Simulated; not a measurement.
# Levels of the vacancy V_O (site 1) in Ba2ZrO4 (I4/mmm)

Charge states of V_O (site 1) in Ba2ZrO4 (I4/mmm), set against the band edges. Model: a cell of 112 host atoms with 1 O taken out.

Main program and level: unnamed code; place-levels on PBE0 form with 0.219 exact exchange runs: charge-transition levels and formation energies with image-charge correction and potential alignment at the atomic sites.

In doubt: the hybrid run may have settled on a false gap or state (in some of the runs), so the values of those runs are not to be relied on.

### 1. Starting point

The cell holds 111 atoms: 32 Ba, 16 Zr and 63 O. Cell: a = 11.800 Å, b = 11.800 Å, c = 13.325 Å, α = 90.0°, β = 90.0°, γ = 90.0°. It derives from Ba2ZrO4 (space group I4/mmm). Nearest the centre at fractional (0.375, 0.375, 0.500): Zr38 at 2.09 Å, Zr65 at 2.09 Å, Ba8 at 2.86 Å, Ba4 at 2.86 Å, Ba84 at 2.86 Å, Ba88 at 2.86 Å, O77 at 2.95 Å, O22 at 2.95 Å.

Screening for the image-charge correction: ε∞ = (4.51, 4.51, 4.67), ε0 = (59.14, 59.14, 21.23), computed on the host (DFPT, PBEsol).

The cell's shortest repeat is 11.8 Å.

### 2. What was run first

A transition level is the Fermi level at which two charge states cost the same, so each charge needs its own total energy, at its own relaxed structure.

Each atom starts 0.08 Å or so off its site in a random direction: a symmetric start keeps its symmetry, and would miss off-centre moves and Jahn–Teller distortions. Forces are taken at the zone centre alone. The cell holds 1 electron more than the neutral one, with a uniform background that keeps it neutral on the whole. The electron count is odd, so at least one spin is unpaired; this run locks the moment at 1 μB.

One state's input; the others differ in charge, spin, start and seed, and in occupations where the table says so.

qm1_M1.relax/input.yaml reads:

```yaml
crystal:
  lattice:
    - [4.17194428, 4.17194428, 0.0]
    - [-4.17194428, 4.17194428, 0.0]
    - [0.0, 0.0, 13.32458511]
  atoms:
    - { symbol: Ba, position: [0.0, 0.0, 0.647047] }
    - { symbol: Ba, position: [0.0, 0.5, 0.147047] }
    - { symbol: Ba, position: [0.5, 0.0, 0.147047] }
    - { symbol: Ba, position: [0.5, 0.5, 0.647047] }
    - { symbol: Ba, position: [0.0, 0.0, 0.352953] }
    - { symbol: Ba, position: [0.0, 0.5, 0.852953] }
    - { symbol: Ba, position: [0.5, 0.0, 0.852953] }
    - { symbol: Ba, position: [0.5, 0.5, 0.352953] }
    - { symbol: Zr, position: [0.0, 0.0, 0.0] }
    - { symbol: Zr, position: [0.0, 0.5, 0.5] }
    - { symbol: Zr, position: [0.5, 0.0, 0.5] }
    - { symbol: Zr, position: [0.5, 0.5, 0.0] }
    - { symbol: O, position: [0.0, 0.0, 0.841716] }
    - { symbol: O, position: [0.0, 0.5, 0.341716] }
    - { symbol: O, position: [0.5, 0.0, 0.341716] }
    - { symbol: O, position: [0.5, 0.5, 0.841716] }
    - { symbol: O, position: [0.0, 0.0, 0.158284] }
    - { symbol: O, position: [0.0, 0.5, 0.658284] }
    - { symbol: O, position: [0.5, 0.0, 0.658284] }
    - { symbol: O, position: [0.5, 0.5, 0.158284] }
    - { symbol: O, position: [0.25, 0.25, 0.0] }
    - { symbol: O, position: [0.25, 0.75, 0.5] }
    - { symbol: O, position: [0.75, 0.25, 0.5] }
    - { symbol: O, position: [0.75, 0.75, 0.0] }
    - { symbol: O, position: [0.25, 0.25, 0.5] }
    - { symbol: O, position: [0.25, 0.75, 0.0] }
    - { symbol: O, position: [0.75, 0.25, 0.0] }
    - { symbol: O, position: [0.75, 0.75, 0.5] }
  supercell: [2, 2, 1]
  defects: [{ vacancy: 27 }]
total_charge: -1
basis:
  ecutwfc: 420
  xc_grid: 2
hamiltonian:
  xc: pbesol
kpoints:
  mp_grid: { grid: [1, 1, 1] }
magnetization:
  spin_polarized: true
  initial_magnetization: 1
  spin_locking: { lock_magnetization: hard }
scf:
  occupations: { method: fixed }
  max_iter: 80
output:
  forces: true
  charged_corrections:
    epsilon: [4.51, 4.51, 4.67]
    static_epsilon: [59.14, 59.14, 21.23]
    defect_position: [0.375, 0.375, 0.5]
relax:
  f_tol: 0.02
  max_steps: 60
  random_displacement: { amplitude: 0.08, seed: 3720 }
checkpoint:
  write: "../qm1_M1.relax.run"
  compress: false
  write_wavefunctions: true
  write_every: 100000
```

Command:

```sh
$ dft run input.yaml --threads 32 --pin off --max-ram 131891MiB --backend cuda --events-out ev --progress --plain --runs-dir out
```

Exact exchange opens the gap and lessens the self-interaction that spreads bound carriers; this run is a single point, since a relaxation would cost many times more.

The run of this state that the levels use, under PBE0 form with 0.219 exact exchange:

qm1_M1.hyb2/input.yaml reads:

```yaml
crystal:
  checkpoint: "../qm1_M1.relax.run"
  host: checkpoint
total_charge: -1
basis:
  ecutwfc: 420
  xc_grid: 2
hamiltonian:
  xc: { preset: pbe0, exx: 0.219 }
kpoints:
  mp_grid: { grid: [1, 1, 1] }
magnetization:
  spin_polarized: true
  initial_magnetization: 1
  spin_locking: { lock_magnetization: hard }
scf:
  occupations: { method: fixed }
  max_iter: 80
output:
  forces: true
  charged_corrections:
    epsilon: [4.51, 4.51, 4.67]
    static_epsilon: [59.14, 59.14, 21.23]
    defect_position: [0.375, 0.375, 0.5]
  eigenvalues: true
checkpoint:
  read: "../qm1_M1.relax.run"
  write: "../qm1_M1.hyb2.run"
  compress: false
  write_wavefunctions: true
  write_every: 100000
```

Relaxations under PBEsol at the zone centre alone; times on 1 × NVIDIA GB200 with 32 threads of Arm Neoverse V2, shared host:

```tsv
charge	moment (μB)	occupations	outcome	steps	largest displacement against the far atoms (Å)	time
−1	1	fixed	converged	9	0.16	15 s
0	0	fixed	converged	8	0.19	7.3 s
+1	1	fixed	converged	5	0.31	6.6 s
+2	0	fixed	converged	15	0.47	12 s
```

Single points under PBE0 form with 0.219 exact exchange at the zone centre alone; times on 1 × NVIDIA GB200 with 32 threads of Arm Neoverse V2, shared host:

```tsv
charge	moment (μB)	occupations	outcome	time
−1	1	fixed	converged	48 s
0	0	fixed	converged	13 s
+1	1	fixed	converged	21 s
+2	0	fixed	converged	13 s
```

Distances (Å) from the ideal centre to the nearest atoms after relaxation with PBEsol:

```tsv
charge	moment (μB)	1.	2.	3.	4.	5.	6.
−1	1	Zr 2.08	Zr 2.09	Ba 2.88	Ba 2.88	Ba 2.89	O 2.89
0	0	Zr 2.09	Zr 2.10	O 2.82	O 2.82	Ba 2.85	Ba 2.85
+1	1	Zr 2.15	Zr 2.16	O 2.72	O 2.72	O 2.83	O 2.84
+2	0	Zr 2.21	Zr 2.22	O 2.56	O 2.57	O 2.62	O 2.63
```

### 3. Levels against the band edges, PBEsol

PBEsol on the same structure is run to see how far the result rests on the functional, though not on the errors that semilocal functionals share.

qm1_M1.semi/input.yaml, as its differences from qm1_M1.hyb2/input.yaml of step 2:

```diff
@@ -8,3 +8,3 @@
 hamiltonian:
-  xc: { preset: pbe0, exx: 0.219 }
+  xc: pbesol
 kpoints:
@@ -25,7 +25,9 @@
   eigenvalues: true
+  eigenstates: { localisation: true }
+  efg: {}
 checkpoint:
   read: "../qm1_M1.relax.run"
-  write: "../qm1_M1.hyb2.run"
+  write: "../qm1_M1.semi.run"
   compress: false
-  write_wavefunctions: true
+  write_wavefunctions: false
   write_every: 100000
```

Run time: 5.5 s. Hardware: 1 × NVIDIA GB200 with 32 threads of Arm Neoverse V2, shared host; peak memory 2.7 GiB.

levels.semi.yaml reads:

```yaml
host:
  run: host.semi.run
states: [qm1_M1.semi.run, q0.semi.run, qp1_M1.semi.run, qp2.semi.run]
geometry_from:
  qm1_M1.semi.run: qm1_M1.relax.run
  q0.semi.run: q0.relax.run
  qp1_M1.semi.run: qp1_M1.relax.run
  qp2.semi.run: qp2.relax.run
chemical_potentials:
  O:
    energy: -558.282649
    dataset: "<sha256 of the dataset>"
```

Command:

```sh
$ dft place-levels levels.semi.yaml -- --threads 32 --pin off --max-ram 131891MiB
```

Numbers of over 12 decimals in the logs are rounded to 6 here.

The program printed:

```text
(+2/+1) 2.294 eV above the valence edge, 0.670 eV under the conduction edge
(+1/0) 2.850 eV above the valence edge, 0.114 eV under the conduction edge
(0/-1) 2.947 eV above the valence edge, 0.017 eV under the conduction edge
formation energy of charge +2: +1.213 eV with the Fermi level at the valence edge
formation energy of charge +1: +3.507 eV with the Fermi level at the valence edge
formation energy of charge 0: +6.356 eV with the Fermi level at the valence edge
formation energy of charge -1: +9.303 eV with the Fermi level at the valence edge
  edges by pbesol, gap 2.964 eV; the host is sampled to repeats of 11.80 Å
[... the lines on each state left out ...]
```

Run time: 0.29 s. Hardware: 32 threads.

Under PBEsol the gap is 2.96 eV, (+2/+1) 2.29, (+1/0) 2.85, (0/−1) 2.95 eV.

### 4. What a wrong or other choice does

In this try the input is made faulty on purpose, to show what that does.

A choice is tested by changing it alone.

levels.semi.try.yaml is levels.semi.yaml with these lines changed:

```diff
+epsilon: [4.51, 4.51, 4.67]
+static_epsilon: [4.51, 4.51, 4.67]
```

Command:

```sh
$ dft place-levels levels.semi.try.yaml -- --threads 32 --pin off --max-ram 131891MiB
```

The program printed:

```text
(+2/+1) 1.650 eV above the valence edge, 1.314 eV under the conduction edge
(+1/0) 2.639 eV above the valence edge, 0.325 eV under the conduction edge
(0/-1) 2.964 eV above the valence edge (+3.204 eV without the band-filling correction), 0.000 eV under the conduction edge
formation energy of charge +2: +2.068 eV with the Fermi level at the valence edge
formation energy of charge +1: +3.718 eV with the Fermi level at the valence edge
formation energy of charge 0: +6.356 eV with the Fermi level at the valence edge
formation energy of charge -1: +9.320 eV with the Fermi level at the valence edge
  edges by pbesol, gap 2.964 eV; the host is sampled to repeats of 11.80 Å
[... the lines on each state left out ...]
```

Elapsed: 0.26 s, on 32 threads of Arm Neoverse V2, shared host.

The change: the electronic dielectric constant for relaxed ions.

Levels in eV above the valence top; the changed ones are not the defect's:

```tsv
	gap (eV)	(+2/+1)	(+1/0)	(0/−1)
changed	2.96	1.65	2.64	2.96
as set up	2.96	2.29	2.85	2.95
```

The largest shift is 0.64 eV, band-filling terms included.

### 5. Placing the levels, HSE06

Exact exchange opens the gap and lessens the self-interaction that spreads bound carriers; this run is a single point, since a relaxation would cost many times more.

qm1_M1.hyb/input.yaml, as its differences from qm1_M1.semi/input.yaml of step 3:

```diff
@@ -8,3 +8,3 @@
 hamiltonian:
-  xc: pbesol
+  xc: hse06
 kpoints:
@@ -29,3 +29,3 @@
   read: "../qm1_M1.relax.run"
-  write: "../qm1_M1.semi.run"
+  write: "../qm1_M1.hyb.run"
   compress: false
```

The job ended after 51 s (1 × NVIDIA GB200 with 32 threads; peak memory 4.3 GiB).

levels.hyb.yaml reads:

```yaml
host:
  run: host.hyb.run
states: [qm1_M1.hyb.run, q0.hyb.run, qp1_M1.hyb.run, qp2.hyb.run]
geometry_from:
  qm1_M1.hyb.run: qm1_M1.relax.run
  q0.hyb.run: q0.relax.run
  qp1_M1.hyb.run: qp1_M1.relax.run
  qp2.hyb.run: qp2.relax.run
chemical_potentials:
  O:
    energy: -564.676429
    dataset: "<sha256 of the dataset>"
```

Command:

```sh
$ dft place-levels levels.hyb.yaml -- --threads 32 --pin off --max-ram 131891MiB
```

The program printed:

```text
(+2/+1) 3.204 eV above the valence edge, 1.353 eV under the conduction edge
(+1/0) 3.941 eV above the valence edge, 0.616 eV under the conduction edge
(0/-1) 4.380 eV above the valence edge, 0.177 eV under the conduction edge
formation energy of charge +2: -0.568 eV with the Fermi level at the valence edge
formation energy of charge +1: +2.636 eV with the Fermi level at the valence edge
formation energy of charge 0: +6.577 eV with the Fermi level at the valence edge
formation energy of charge -1: +10.956 eV with the Fermi level at the valence edge
  edges by hse06, gap 4.557 eV; the host is sampled to repeats of 11.80 Å
[... the lines on each state left out ...]
```

Wall time 0.3 s (32 threads).

Under HSE06 the gap is 4.56 eV, (+2/+1) 3.20, (+1/0) 3.94, (0/−1) 4.38 eV.

### 6. Levels against the band edges, PBE0 form with 0.219 exact exchange

A charged cell interacts with its images and the background, and its potential has another zero than the host's. place-levels removes the first by a point-charge model, screened by the static dielectric constant since the ions have relaxed around the charge, and the second by comparing potentials at atoms far from the defect.

The host is a run of the defect-free crystal in the same cutoffs, grids and k-points, so that basis and sampling errors cancel in part in the differences. The host is run in a cell of 28 atoms on a matching mesh. Its band edges are searched through the zone by a band path, so the gap is smaller than, or equal to, that on the mesh.

levels.hyb2.yaml reads:

```yaml
host:
  run: host.hyb2.run
states: [qm1_M1.hyb2.run, q0.hyb2.run, qp1_M1.hyb2.run, qp2.hyb2.run]
geometry_from:
  qm1_M1.hyb2.run: qm1_M1.relax.run
  q0.hyb2.run: q0.relax.run
  qp1_M1.hyb2.run: qp1_M1.relax.run
  qp2.hyb2.run: qp2.relax.run
```

Command:

```sh
$ dft place-levels levels.hyb2.yaml -- --threads 32 --pin off --max-ram 131891MiB
```

The program printed:

```text
[... repeated set-up lines and file paths are left out, and long positions are rounded to six places ...]
(+2/+1) 3.405 eV above the valence edge, 1.621 eV under the conduction edge
(+1/0) 4.140 eV above the valence edge, 0.886 eV under the conduction edge
(0/-1) 4.584 eV above the valence edge, 0.442 eV under the conduction edge
  edges by {"exchange":"pbe","correlation":"pbe","exx":{"coeff":0.219,"omega":null}}, gap 5.026 eV; the host is sampled to repeats of 11.80 Å
  the defect's cells are sampled to repeats of 11.80 Å, like sampling
  charge +2: -293412.6204 eV with its correction of +0.134 eV, at epsilon [59.14, 59.14, 21.23], aligned at sites: +0.0007 eV, mean over 65 atomic sites at or beyond 5.90 Å from the defect at [0.3750, 0.3750, 0.5000], with +0.000000 for the charge's moments [...]
[...]
charge 0: +0.000 eV for its dipole among its images, +0.000 omitted
  charge -1: -293376.1934 eV with its correction of -0.064 eV, at epsilon [59.14, 59.14, 21.23], aligned at sites: +0.0971 eV, mean over 65 atomic sites at or beyond 5.90 Å from the defect at [0.3750, 0.3750, 0.5000], with +0.051285 for the charge's moments [...]
  of the host: a hybrid's levels can ripple along a path where its exchange mesh is coarse, and an extremum then takes the crest, of which none of its warnings tells: converge the edges in the exchange mesh (kpoints.mp_grid)
  of states[3] (qp2.hyb2.run): how wide its charge is, is not read beside other atoms or cores, and a band state would take no correction. [...]
  of states[2] (qp1_M1.hyb2.run): how wide its charge is, is not read beside other atoms or cores, and a band state would take no correction. [...]
  of states[1] (q0.hyb2.run): its only k-point is the zone centre, where a defect's energies can be off by tenths of an eV or more: see "From the zone centre to a mesh" in the quickstart; [...]
  of states[0] (qm1_M1.hyb2.run): how wide its charge is, is not read beside other atoms or cores, and a band state would take no correction. [...]
```

It took 0.29 s on 32 threads.

Under PBE0 form with 0.219 exact exchange the gap is 5.03 eV, (+2/+1) 3.40, (+1/0) 4.14, (0/−1) 4.58 eV; the stage before (HSE06) gave a gap of 4.56 eV and levels within 0.20 eV of these.

Levels between the charges placed, in eV above the valence top:

```tsv
	gap (eV)	(+2/+1)	(+1/0)	(0/−1)
PBE0 form with 0.219 exact exchange	5.03	3.40	4.14	4.58
```

Corrections by state:

```tsv
charge	moment (μB)	image terms and alignment (eV)	band filling (eV)	ε used	over the lowest of its charge, as the program ranks them, band filling apart (eV)
+2	0.0	0.134	-	principal values (21.23, 59.14, 59.14)	0.000
+1	1.0	0.005	-	principal values (21.23, 59.14, 59.14)	0.000
0	0.0	0.000	-	-	0.000
−1	1.0	-0.064	-	principal values (21.23, 59.14, 59.14)	0.000
```

From the program's caveats on the states, each cut to its opening words:

- charge +2, +1 (1 μB), −1 (1 μB): how wide its charge is, is not read beside other atoms or cores, and a band state would take no correction
- charge +2, +1 (1 μB), 0, −1 (1 μB): its only k-point is the zone centre, where a defect's energies can be off by tenths of an eV or more
- charge +2: the host's ions (past the first shell or, of a walk that freed a part, those that it held) aren't shown at rest: they stand up to 0.471 Å off their sites, 0.91 [...]
- charge +2: its sublattices stand up to 0.0160 Å off the host's, which by the two runs' forces adds about -0.07 eV to its energy against the host's, and moves the band [...]
- charge +2: its displacements don't fall off away from the defect: farther atoms stand 0.042 Å off the host's places
- charge +1 (1 μB): its sublattices stand up to 0.0120 Å off the host's, which by the two runs' forces adds about -0.06 eV to its energy against the host's, and moves the band [...]
- charge +1 (1 μB), −1 (1 μB): flagged: stability check not made
- charge 0: its sublattices stand up to 0.0066 Å off the host's, which by the two runs' forces adds about -0.04 eV to its energy against the host's, and moves the band [...]
- charge 0: its displacements don't fall off away from the defect: farther atoms stand 0.04 Å off the host's places
- charge −1 (1 μB): its alignment with the host at atomic sites is doubtful: the mean over the far sites moves by -0.2338 eV from their farther parts to their nearer, more than [...]
- charge −1 (1 μB): the host's ions (past the first shell or, of a walk that freed a part, those that it held) aren't shown at rest: they stand up to 0.160 Å off their sites, 0.39 [...]
- charge −1 (1 μB): the far atoms show a dipole or second moment of the defect's charge, for which the correction takes or leaves out 0.051 eV: further moments aren't read, and [...]
- charge −1 (1 μB): its displacements don't fall off away from the defect: farther atoms stand 0.039 Å off the host's places
- charge −1 (1 μB): flagged: frontier gap under zero transfer term shift

### 7. Another choice

In this try the input is made faulty on purpose, to show what that does.

A choice is tested by changing it alone.

levels.hyb2.try.yaml is levels.hyb2.yaml with these lines changed:

```diff
+epsilon: [4.51, 4.51, 4.67]
+static_epsilon: [4.51, 4.51, 4.67]
```

Command:

```sh
$ dft place-levels levels.hyb2.try.yaml -- --threads 32 --pin off --max-ram 131891MiB
```

The program printed:

```text
(+2/+1) 2.763 eV above the valence edge, 2.263 eV under the conduction edge
(+1/0) 3.929 eV above the valence edge, 1.097 eV under the conduction edge
(0/-1) 4.884 eV above the valence edge, 0.142 eV under the conduction edge
[...]
[... the lines on each state left out ...]
```

Wall time 0.26 s (32 threads of Arm Neoverse V2, shared host).

The change: the electronic dielectric constant for relaxed ions.

Levels in eV above the valence top; the changed ones are not the defect's:

```tsv
	gap (eV)	(+2/+1)	(+1/0)	(0/−1)
changed	5.03	2.76	3.93	4.88
as set up	5.03	3.40	4.14	4.58
```

The largest shift is 0.64 eV.

### 8. Cost and result

Levels between neighbouring charges, in eV above each run's own valence top:

```tsv
	gap (eV)	(+2/+1)	(+1/0)	(0/−1)	GPU time a state at this stage (restarts are quicker than cold starts)
PBEsol, zone centre alone	2.96	2.29	2.85	2.95	3.9 s
HSE06 on PBEsol structures, zone centre alone	4.56	3.20	3.94	4.38	27 s
PBE0 form with 0.219 exact exchange on PBEsol structures, zone centre alone	5.03	3.40	4.14	4.58	24 s
```

### 9. What came out

| Quantity | Value |
| --- | --- |
| gap of the host | 5.03 eV (PBE0 form with 0.219 exact exchange) |
| level (plus 2/plus 1) | 3.40 eV above the valence top |
| level (plus 1/0) | 4.14 eV above the valence top |
| level (0/minus 1) | 4.58 eV above the valence top |
| lowest of the charges placed, just above the valence top (0.02 eV) | +2 |
| lowest of the charges placed, just below the conduction bottom (0.02 eV) | −1 |

What this shows: Of the charges placed (−1, 0, +1 and +2), the lowest changes at 3.40 eV (+2/+1), 4.14 eV (+1/0) and 4.58 eV (0/−1) above the valence top, in a gap of 5.03 eV. Charges above +2 and below −1 were not placed, so these runs say nothing of levels that involve them. States placed: +2 at 0 μB; +1 at 1 μB; 0 at 0 μB; −1 at 1 μB. Other spin states or structures, where not listed, weren't placed. The program doubts the alignment of potentials for at least one state, a sign that the cell is small. Limits: sampling at the zone centre alone can move energies of charged and open-shell states by tenths of an eV or more in cells of this size; the static dielectric constant is over ten times the electronic one, which points to a soft mode and may be far too large; spin–orbit coupling, which can matter with heavy atoms, is left out; the structures are those of PBEsol; force components of up to 0.36 eV/Å remain in a run at the final settings.

[Logs are printed without paths, hosts, clocks, repeated set-up lines and the standing remarks that a program may print on its own settings, such as how far it seeks lower states.]

[Hosts, paths, dates, database ids (printed as entryN), source tags and the programs' standing remarks are cut or masked in the printed files.]

[Where a table of states has a column of steps, it counts the stored structures, which are thinned; the runs took as many ionic steps or more.]

[A defect's name tells the site on which it was built; relaxed atoms can leave that site.]

[For some hosts the program warned that the k-mesh of the response run may be too coarse for force constants and the static dielectric constant; such warnings are not shown here.]
